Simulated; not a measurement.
Computed results, one entry a study.

```
Doping BaZn (Pm-3m) with electrons and holes
1.0
     3.98370    0.00000    0.00000
     0.00000    3.98370    0.00000
     0.00000    0.00000    3.98370
Ba Zn
1 1
Direct
  0.00000 0.00000 0.00000
  0.50000 0.50000 0.50000
# method: DFT PBEsol, scalar-relativistic, plane waves, PAW; PAW set soft_1
# program: unnamed code
# settings of one run: cutoff 420 eV, 6×6×6 k-mesh, Methfessel-Paxton occupations, smearing width 0.2 eV, 8×8×8 scattering mesh, 2×2×2 q-mesh, PAW set soft 1
# cost: 9 runs, 92 s in all on 4 threads of AMD EPYC 9B45 (Zen 5), shared host (the runs of this entry)
# notes: The program’s warnings: eigensolver not converged. The resistivity is not converged: the component that moves most changes by 28 % between the two finest meshes at 300 K. The cell is held at the neutral lattice, and the background stands in for dopants, which would also scatter. In the run quoted no mode is imaginary at the wavevectors of the 2×2×2 mesh; wavevectors off that mesh are interpolated. Only scattering by harmonic phonons counts; impurities, grain boundaries and thermal expansion are left out.
# run: PBEsol, q 2×2×2, k 6×6×6, scattering 8×8×8
# coupling constant λ: 0.523
# log mean phonon energy ħω_log: 8.81 meV
# states at the Fermi level: 0.737 states/eV/spin/cell
# resistivity at 300 K: 24.7 μΩ cm
# Drude plasma energy: 4.96 eV
# resistivity times mean free path: 13.0 × 10⁻¹⁶ Ω m²
# Hall coefficient at 300 K: 6.0 × 10⁻¹¹ m³/C
# change between its two finest scattering meshes: λ 11 %, resistivity at 300 K 28 %
# time of that run: 13 s
# -0.4 electrons a cell: N(E_F), λ, ρ(300 K): 1.10 states/eV a spin, 0.910, 39.3 μΩ cm
# -0.2 electrons a cell: N(E_F), λ, ρ(300 K): 0.873 states/eV a spin, 0.665, 31.7 μΩ cm
# -0.1 electrons a cell: N(E_F), λ, ρ(300 K): 0.794 states/eV a spin, 0.574, 27.4 μΩ cm
# +0 electrons a cell: N(E_F), λ, ρ(300 K): 0.737 states/eV a spin, 0.523, 24.7 μΩ cm
# +0.1 electrons a cell: N(E_F), λ, ρ(300 K): 0.655 states/eV a spin, 0.502, 24.4 μΩ cm
# +0.2 electrons a cell: N(E_F), λ, ρ(300 K): 0.667 states/eV a spin, 0.548, 25.3 μΩ cm
# +0.4 electrons a cell: N(E_F), λ, ρ(300 K): 0.612 states/eV a spin, 0.629, 31.9 μΩ cm
```

[Logs are printed without paths, hosts, clocks, repeated set-up lines and the standing remarks that a program may print on its own settings, such as how far it seeks lower states.]

[Hosts, paths, dates, database ids (printed as entryN), source tags and the programs' standing remarks are cut or masked in the printed files.]
